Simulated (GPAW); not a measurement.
## CsSnBr3: optical spectrum from first principles

Aim: the dielectric function of CsSnBr3, and the optical constants that follow from it.

Calculated with GPAW 26.7.0; DFT, PBE, plane-wave PAW (GPAW data sets), scalar-relativistic, RPA, optical limit.

### Step 1. The starting structure

Symmetry: Pm-3m, No. 221, cubic system. The conventional cell has a = 5.839 Å, b = 5.839 Å, c = 5.839 Å, α = 90.00°, β = 90.00°, γ = 90.00°. Nearest to Cs lie 12 Br at 4.13 Å. Nearest to Sn lie 6 Br at 2.92 Å. Nearest to Br lie 2 Sn at 2.92 Å and 4 Cs at 4.13 Å. Farther neighbours and most contacts between anions are not listed.

### Step 2. Ground state

First the ground state: is it a metal or has it a gap?

This step: DFT, PBE, plane-wave PAW (GPAW data sets), scalar-relativistic, ground state (GPAW 26.7.0).

The input, gs.py:

```python
from ase import Atoms
from ase.dft.bandgap import bandgap
from gpaw import GPAW, PW, FermiDirac

atoms = Atoms(['Cs', 'Sn', 'Br', 'Br', 'Br'],
              cell=[[5.839005610000, 0.000000000000, 0.000000000000],
                    [0.000000000000, 5.839005610000, 0.000000000000],
                    [0.000000000000, 0.000000000000, 5.839005610000]],
              scaled_positions=[[0.000000000000, 0.000000000000, 0.000000000000],
                                [0.500000000000, 0.500000000000, 0.500000000000],
                                [0.000000000000, 0.500000000000, 0.500000000000],
                                [0.500000000000, 0.500000000000, 0.000000000000],
                                [0.500000000000, 0.000000000000, 0.500000000000]],
              pbc=[True, True, True])
atoms.calc = GPAW(mode=PW(500), xc='PBE', kpts={'size': (4, 4, 4), 'gamma': True},
                  occupations=FermiDirac(0.05), maxiter=150, txt='gs.txt')
print('energy (eV)', atoms.get_potential_energy())
print('Fermi level (eV)', atoms.calc.get_fermi_level())
print('valence electrons', atoms.calc.get_number_of_electrons())
print('gap (eV)', bandgap(atoms.calc, output=None)[0])
print('direct gap (eV)', bandgap(atoms.calc, direct=True, output=None)[0])
atoms.calc.write('gs.gpw')
```

Command:

```console
> OMP_NUM_THREADS=1 python gs.py
```

Numbers of over 12 decimals in the logs are rounded to 6 here.

The program printed:

```text
__  _  _
 | _ |_)|_||  |
 |__||  | ||/\| - 26.7.0

Versions:
  Python: 3.12.14
  ASE:    3.29.0
  Numpy:  2.5.5
  Scipy:  1.18.1
  Libxc:  7.0.0

Input parameters:
  mode=PW(ecut=500.0),
  kpts=MonkhorstPack(size=(4, 4, 4), gamma=True),
  maxiter=150,
  occupations=Occupations(name='fermi-dirac', width=0.05, fixmagmom=False),
  xc=XC(name='PBE')

Diagonalizing LCAO Hamiltonian
Converting LCAO to pw mode
     .-------------.
    /|             |
   / |             |
  /  |             |
 *   |             |
 | Br|    Sn       |
 |   |             |
 |   .--Br---------.
 |  /             /
 | /      Br     /
 |/             /
 Cs------------*

Atoms  # Å, Bohr magnetons
|   | symbol |        x |        y |        z |    initial magnetic moments |
| 0 |     Cs | 0.000000 | 0.000000 | 0.000000 | ( 0.0000,  0.0000,  0.0000) |
| 1 |     Sn | 2.919503 | 2.919503 | 2.919503 | ( 0.0000,  0.0000,  0.0000) |
| 2 |     Br | 0.000000 | 2.919503 | 2.919503 | ( 0.0000,  0.0000,  0.0000) |
| 3 |     Br | 2.919503 | 2.919503 | 0.000000 | ( 0.0000,  0.0000,  0.0000) |
| 4 |     Br | 2.919503 | 0.000000 | 2.919503 | ( 0.0000,  0.0000,  0.0000) |

Unit cell  # Å
| periodic |        x |        y |        z |  lengths |    angles |
|      yes | 5.839006 | 0.000000 | 0.000000 | 5.839006 | 90.000000 |
|      yes | 0.000000 | 5.839006 | 0.000000 | 5.839006 | 90.000000 |
|      yes | 0.000000 | 0.000000 | 5.839006 | 5.839006 | 90.000000 |

Number of symmetries: 48
Symmetry operations  # r_c * U_cc + t_c -> r_c
|    | kind |            matrix            |
|  0 |  E   |  1, 0, 0,  0, 1, 0,  0, 0, 1 |
|  1 |  σ   |  1, 0, 0,  0, 1, 0,  0, 0,-1 |
|  2 |  σ   |  1, 0, 0,  0, 0, 1,  0, 1, 0 |
|  3 |  C4  |  1, 0, 0,  0, 0, 1,  0,-1, 0 |
|  4 |  C4  |  1, 0, 0,  0, 0,-1,  0, 1, 0 |
|  5 |  σ   |  1, 0, 0,  0, 0,-1,  0,-1, 0 |
|  6 |  σ   |  1, 0, 0,  0,-1, 0,  0, 0, 1 |
|  7 |  C2  |  1, 0, 0,  0,-1, 0,  0, 0,-1 |
|  8 |  σ   |  0, 1, 0,  1, 0, 0,  0, 0, 1 |
|  9 |  C2  |  0, 1, 0,  1, 0, 0,  0, 0,-1 |
| 10 |  C3  |  0, 1, 0,  0, 0, 1,  1, 0, 0 |
| 11 |  S6  |  0, 1, 0,  0, 0, 1, -1, 0, 0 |
| 12 |  S6  |  0, 1, 0,  0, 0,-1,  1, 0, 0 |
| 13 |  C3  |  0, 1, 0,  0, 0,-1, -1, 0, 0 |
| 14 |  C4  |  0, 1, 0, -1, 0, 0,  0, 0, 1 |
| 15 |  S4  |  0, 1, 0, -1, 0, 0,  0, 0,-1 |
| 16 |  C3  |  0, 0, 1,  1, 0, 0,  0, 1, 0 |
| 17 |  S6  |  0, 0, 1,  1, 0, 0,  0,-1, 0 |
| 18 |  σ   |  0, 0, 1,  0, 1, 0,  1, 0, 0 |
| 19 |  C4  |  0, 0, 1,  0, 1, 0, -1, 0, 0 |
| 20 |  C2  |  0, 0, 1,  0,-1, 0,  1, 0, 0 |
| 21 |  S4  |  0, 0, 1,  0,-1, 0, -1, 0, 0 |
| 22 |  S6  |  0, 0, 1, -1, 0, 0,  0, 1, 0 |
| 23 |  C3  |  0, 0, 1, -1, 0, 0,  0,-1, 0 |
| 24 |  S6  |  0, 0,-1,  1, 0, 0,  0, 1, 0 |
| 25 |  C3  |  0, 0,-1,  1, 0, 0,  0,-1, 0 |
| 26 |  C4  |  0, 0,-1,  0, 1, 0,  1, 0, 0 |
| 27 |  σ   |  0, 0,-1,  0, 1, 0, -1, 0, 0 |
| 28 |  S4  |  0, 0,-1,  0,-1, 0,  1, 0, 0 |
| 29 |  C2  |  0, 0,-1,  0,-1, 0, -1, 0, 0 |
| 30 |  C3  |  0, 0,-1, -1, 0, 0,  0, 1, 0 |
| 31 |  S6  |  0, 0,-1, -1, 0, 0,  0,-1, 0 |
| 32 |  C4  |  0,-1, 0,  1, 0, 0,  0, 0, 1 |
| 33 |  S4  |  0,-1, 0,  1, 0, 0,  0, 0,-1 |
| 34 |  S6  |  0,-1, 0,  0, 0, 1,  1, 0, 0 |
| 35 |  C3  |  0,-1, 0,  0, 0, 1, -1, 0, 0 |
| 36 |  C3  |  0,-1, 0,  0, 0,-1,  1, 0, 0 |
| 37 |  S6  |  0,-1, 0,  0, 0,-1, -1, 0, 0 |
| 38 |  σ   |  0,-1, 0, -1, 0, 0,  0, 0, 1 |
| 39 |  C2  |  0,-1, 0, -1, 0, 0,  0, 0,-1 |
| 40 |  σ   | -1, 0, 0,  0, 1, 0,  0, 0, 1 |
| 41 |  C2  | -1, 0, 0,  0, 1, 0,  0, 0,-1 |
| 42 |  C2  | -1, 0, 0,  0, 0, 1,  0, 1, 0 |
| 43 |  S4  | -1, 0, 0,  0, 0, 1,  0,-1, 0 |
| 44 |  S4  | -1, 0, 0,  0, 0,-1,  0, 1, 0 |
| 45 |  C2  | -1, 0, 0,  0, 0,-1,  0,-1, 0 |
| 46 |  C2  | -1, 0, 0,  0,-1, 0,  0, 0, 1 |
| 47 |  i   | -1, 0, 0,  0,-1, 0,  0, 0,-1 |

BZ-sampling:
  Number of BZ points: 64
  Number of IBZ points: 10

  Monkhorst-Pack size: [4, 4, 4]
  Monkhorst-Pack shift: [0.125, 0.125, 0.125]

K-points  # in reciprocal-cell coordinates
|   |                                coordinates |     weight |
| 0 | (  0.00000000,   0.00000000,   0.00000000) | 0.01562500 |
| 1 | (  0.25000000,   0.00000000,   0.00000000) | 0.09375000 |
| 2 | (  0.25000000,   0.25000000,   0.00000000) | 0.18750000 |
| 3 | (  0.25000000,   0.25000000,   0.25000000) | 0.12500000 |
| 4 | (  0.50000000,   0.00000000,   0.00000000) | 0.04687500 |
| 5 | (  0.50000000,   0.25000000,   0.00000000) | 0.18750000 |
| 6 | (  0.50000000,   0.25000000,   0.25000000) | 0.18750000 |
| 7 | (  0.50000000,   0.50000000,   0.00000000) | 0.04687500 |
| 8 | (  0.50000000,   0.50000000,   0.25000000) | 0.09375000 |
| 9 | (  0.50000000,   0.50000000,   0.50000000) | 0.01562500 |

Plane wave coefficients: 5078
Cutoff: 500.0 eV

Spin-components: 1 (collinear spins)
Bands:           26
Projectors:      26
Spin-degeneracy: 2
Datatype:        complex128

Parallelization:
  kpt:    1
  domain: 1
  band:   1

Density:
  Valence electrons: 44.0
  Components: 1
  Grid points: [32 32 32]
  Charge: 0.0  # |e|

Potential:
  Grid points: [32 32 32]

species:
  Cs:
    name:    Caesium
    id:
    Z:       55.0
    valence: 9
    core:    46
    charge:  0.0  # [|e|]
    compensation charges:
      type: gauss
      rc: 0.33  # [Å]
      lmax: 2
    cutoffs:
      filter: 2.06  # [Å]
      core: 2.51  # [Å]
    projectors
    | kind |    occ | energy [eV] | rcut [Å] |
    |   5s |  2.000 |     -26.706 |    1.164 |
    |   6s |  1.000 |      -2.085 |    1.164 |
    |   5p |  6.000 |     -13.523 |    1.058 |
    |    p |        |      13.688 |    1.058 |
    |    d |        |       0.000 |    1.058 |

    Using partial waves for Cs as LCAO basis

  Sn:
    name:    Tin
    id:
    Z:       50.0
    valence: 14
    core:    36
    charge:  0.0  # [|e|]
    compensation charges:
      type: gauss
      rc: 0.38  # [Å]
      lmax: 2
    cutoffs:
      filter: 2.23  # [Å]
      core: 2.35  # [Å]
    projectors
    | kind |    occ | energy [eV] | rcut [Å] |
    |   5s |  2.000 |     -10.538 |    1.201 |
    |   5p |  2.000 |      -3.696 |    1.270 |
    |   4d | 10.000 |     -25.845 |    1.185 |
    |    s |        |      16.674 |    1.201 |
    |    p |        |      23.515 |    1.270 |
    |    d |        |       1.367 |    1.185 |

    Using partial waves for Sn as LCAO basis

  Br:
    name:    Bromine
    id:
    Z:       35.0
    valence: 7
    core:    28
    charge:  0.0  # [|e|]
    compensation charges:
      type: gauss
      rc: 0.35  # [Å]
      lmax: 2
    cutoffs:
      filter: 1.98  # [Å]
      core: 2.38  # [Å]
    projectors
    | kind |    occ | energy [eV] | rcut [Å] |
    |   4s |  2.000 |     -20.121 |    1.111 |
    |   4p |  5.000 |      -7.861 |    1.111 |
    |    s |        |       7.091 |    1.111 |
    |    p |        |      19.351 |    1.111 |
    |    d |        |       0.000 |    1.111 |

    Using partial waves for Br as LCAO basis

Reference energy: -592517.512981  # eV

eigensolver:
  PPCG
  Converge bands: occupied
  niter=2

density mixing:
  MSR1-Mixer
  Pratt-step length: 0.05
  Maximum mixing coefficient: 0.75
  Old densities: 10
  SVD Regularization: 0.005
  Good broyden scale: 1.0
  Trust region scale: 1.0
  Backstep threshold: 4.0
  History deletion threshold: 6.0
  Fourier metric: weight=20.0, sigma=0.015

occupation numbers:
  Fermi-Dirac:
    width: 0.0500  # eV

poisson solver:
  ecut: 4000.0  # eV

xc functional:
  name: PBE with 2 nearest neighbor stencil

convergence criteria:
- Maximum [total energy] change in last 3 cyles: 0.0005 eV / valence electron
- Maximum integral of absolute [dens]ity change: 0.0001 electrons / valence electron
- Maximum integral of absolute [eigenst]ate change: 4e-08 eV^2 / valence electron
maximum number of iterations: 150

SCF iterations
|iter     |      energy | eigst |  dens |
|iter:   1||  -16.342289 | -0.30 |       |
|iter:   2||  -16.255314 | -2.21 | -1.31 |
|iter:   3||  -15.876877 | -1.77 | -1.35 |
|iter:   4||  -15.878540 | -3.47 | -1.93 |
|iter:   5||  -15.880278c| -4.38 | -2.33 |
|iter:   6||  -15.880415c| -5.48 | -3.10 |
|iter:   7||  -15.880428c| -6.68 | -3.65 |
|iter:   8||  -15.880428c| -7.82c| -4.39c|

Converged in 8 steps
SCF loop duration: 13.490 s (1.686 s/step)
Energy contributions relative to reference atoms: (reference = -592517.512981)

Energy contributions:
  Kinetic:          25.731710
  Coulomb:         -26.000672
  Zero:             -0.096514
  External:          0.000000
  Xc:              -15.514824
  Entropy:          -0.000258
  Spinorbit:         0.000000
  ----------------------------
  Free energy:     -15.880557
  Extrapolated:    -15.880428

dipole moment: (-56.054742, -56.054742, -56.054742)  # |e|*Ang

Fermi level: 3.573
Eigenvalues  # (at kpt = [0.000, 0.000, 0.000])
| band index |      eig [eV] | occ [0-2] |
|          0 |       -18.888 |     2.000 |
|        ... |               |           |
|         14 |        -1.881 |     2.000 |
|         15 |        -1.881 |     2.000 |
|         16 |         0.355 |     2.000 |
|         17 |         0.355 |     2.000 |
|         18 |         0.355 |     2.000 |
|         19 |         0.483 |     2.000 |
|         20 |         0.483 |     2.000 |
|         21 |         0.483 |     2.000 |
|         22 |         5.605 |     0.000 |
|         23 |         8.260 |     0.000 |
|         24 |         8.260 |     0.000 |
|         25 |         8.260 |     0.000 |

Gap: 0.481 eV
Transition (v -> c):
  (s=0, k=9, n=21, [0.50, 0.50, 0.50]) -> (s=0, k=9, n=22, [0.50, 0.50, 0.50])
No difference between direct/indirect transitions

--- standard output ---
energy (eV) -15.880428
Fermi level (eV) 3.572739
valence electrons 44.0
gap (eV) 0.481055
direct gap (eV) 0.481055
```

Wall time 15 s (1 thread of Arm Neoverse V2, shared host); peak memory 0.21 GiB.

Numbers from this step:

- energy: -15.88 eV
- Fermi energy: 3.573 eV
- gap on the k-mesh: 0.4811 eV
- direct gap on the mesh: 0.4811 eV
- electrons: 44

There is a gap, 0.48 eV on this mesh (points off the mesh can give less), so no carriers' term is needed.

### Step 3. Bands for the response

The response needs many more empty bands than the density does.

This step: DFT, PBE, plane-wave PAW (GPAW data sets), scalar-relativistic, bands at fixed density (GPAW 26.7.0).

The input, nscf.py:

```python
from ase.dft.bandgap import bandgap
from gpaw import GPAW, FermiDirac

calc = GPAW('gs.gpw').fixed_density(kpts={'size': (5, 5, 5), 'gamma': True}, nbands=166, convergence={'bands': 160},
                                    occupations=FermiDirac(0.001), txt='nscf.txt')
print('gap (eV)', bandgap(calc, output=None)[0])
print('direct gap (eV)', bandgap(calc, direct=True, output=None)[0])
print('top band over the Fermi level (eV)', min(calc.get_eigenvalues(kpt=k)[159] for k in range(len(calc.get_ibz_k_points()))) - calc.get_fermi_level())
calc.write('full.gpw', mode='all')
```

Command:

```console
> OMP_NUM_THREADS=1 python nscf.py
```

The program printed:

```text
Diagonalizing LCAO Hamiltonian
Converting LCAO to pw mode
convergence criteria:
- Maximum integral of absolute [eigenst]ate change: 4e-08 eV^2 / valence electron
maximum number of iterations: 150

SCF iterations
|iter     |      energy | eigst |  dens |
|iter:   1||             | +4.04 |       |
|iter:   2||             | +2.88 |       |
|iter:   3||             | +1.97 |       |
|iter:   4||             | +1.07 |       |
|iter:   5||             | +0.39 |       |
|iter:   6||             | -0.09 |       |
|iter:   7||             | -0.50 |       |
|iter:   8||             | -0.85 |       |
|iter:   9||             | -1.20 |       |
|iter:  10||             | -1.52 |       |
[... 37 further cycles ...]
|iter:  48||             | -6.58 |       |
|iter:  49||             | -6.69 |       |
|iter:  50||             | -6.80 |       |
|iter:  51||             | -6.80 |       |
|iter:  52||             | -7.04 |       |
|iter:  53||             | -7.12 |       |
|iter:  54||             | -7.08 |       |
|iter:  55||             | -7.36 |       |
|iter:  56||             | -7.37 |       |
|iter:  57||             | -7.49c|       |
SCF steps: 57
  __  _  _
 | _ |_)|_||  |
 |__||  | ||/\| - 26.7.0

Versions:
  Python: 3.12.14
  ASE:    3.29.0
  Numpy:  2.5.5
  Scipy:  1.18.1
  Libxc:  7.0.0

Input parameters:
  mode=PW(ecut=500.0),
  convergence={'bands': 160},
  gpts=array([32, 32, 32]),
  kpts=MonkhorstPack(size=(5, 5, 5), gamma=True),
  maxiter=150,
  nbands=166,
  occupations=Occupations(name='fermi-dirac', width=0.001, fixmagmom=False),
  parallel={},
  xc=XC(name='PBE')

--- standard output ---
gap (eV) 1.861185
direct gap (eV) 1.861185
top band over the Fermi level (eV) 40.266769
```

The job ended after 10 min (1 thread; peak memory 0.37 GiB).

Read-outs, printed or worked out from the files:

| Quantity | Value |
| --- | --- |
| gap on the k-mesh | 1.861 eV |
| direct gap on the mesh | 1.861 eV |

(Part 1 of 2 ends here.)

[Machine, clock and banner lines and Python warnings are left out of the logs.]

[Logs are printed without paths, hosts, clocks, repeated set-up lines and the standing remarks that a program may print on its own settings, such as how far it seeks lower states.]

[Hosts, paths, dates, database ids (printed as entryN), source tags and the programs' standing remarks are cut or masked in the printed files.]
